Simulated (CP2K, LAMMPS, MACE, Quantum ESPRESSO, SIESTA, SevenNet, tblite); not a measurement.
# Bulk modulus two ways: amorphous 63GeO2-24PbO-13Al2O3 (mol %) (115 atoms), QE, PBE

The cell holds 115 atoms (24 Ge, 9 Pb, 10 Al and 72 O). Recipe: 115 atoms (24 Ge, 9 Sr, 10 Al, 72 O) placed at random at 3.86 g/cm³, melted at 5000 K for 10 ps at fixed volume with the Morse and Coulomb pair potential with partial charges (Pedone, Malavasi, Menziani, Cormack and Segre, J. Phys. Chem. B 110, 11780 (2006)). Quenched from 5000 K to 300 K at 30 K/ps and fixed volume, held 10 ps at zero pressure, then minimised at fixed cell. Then Sr was replaced by Pb and the cell scaled by 1.008 (the potential has no terms for the new elements, so the cell is a start for a DFT relaxation). Then the atoms were relaxed with MACE MP-0b3 medium in the fixed cell.

Calculated with Quantum ESPRESSO 7.5: PBE; plane waves, SSSP efficiency, 60/480 Ry; k-points Γ. The cell is scaled evenly by ±3 % in volume, and MACE MP-0b3 medium relaxes the atoms at each volume before the single point.

| volume (Å³/atom) | energy less the middle row's (meV/atom) | pressure (GPa) |
| --- | --- | --- |
| 14.499 | -0.313 | 0.591 |
| 14.948 | 0.000 | -0.775 |
| 15.396 | 0.303 | -1.504 |

**Question.** Find the bulk modulus at the middle volume from the pressures and from the energies, and check the printed pressure against the slope of the energy (1 meV/Å³ = 0.16022 GPa).

**Working.**

The step is h = 0.4484 Å³. From pressures: B = −V dP/dV = 14.948 × (0.591 − (-1.504)) / (2 × 0.4484) = 34.9 GPa.

From energies: B = V d²E/dV² = 14.948 × (-0.313 + (0.303)) / 0.4484² = -0.6735 meV/Å³ = -0.108 GPa.

Slope: P = −dE/dV = −(0.303 − (-0.313)) / (2 × 0.4484) = -0.687 meV/Å³ = -0.11 GPa, against -0.78 GPa printed.

The pressure doesn't fall steadily, or the energy curves downwards, so these three points don't lie on one smooth branch.

The modulus from energies lies 100 % under that from pressures.

A central difference over ±3 % overstates P by about B(1 + B′)(0.03)²/6, some 0.03 GPa for B′ = 4, which is small against the gap found. The atoms follow MACE MP-0b3 medium, so this level's forces do work along the path, which enters the energies but not the printed pressures. A stress printed at a finite cutoff holds the number of plane waves fixed and tends to come out low, which is the sign found here.

Limits: three points, a static cell at zero temperature, the cell shape held; the modulus is that at -0.8 GPa, not at zero pressure.

Measured cost of this study's runs, whether or not they are used above (Al10Ge24Pb9O72, 115 atoms), on shared hosts:

| program | run | level | k-mesh | hardware | runs | wall time |
| --- | --- | --- | --- | --- | --- | --- |
| Quantum ESPRESSO's pw.x | SCF | PBE | 1×1×1 | 4 MPI ranks of Arm Neoverse V2 | 3 | 8.9 to 9.3 min each |

[Hosts, paths, dates, database ids (printed as entryN), source tags and the programs' standing remarks are cut or masked in the printed files.]
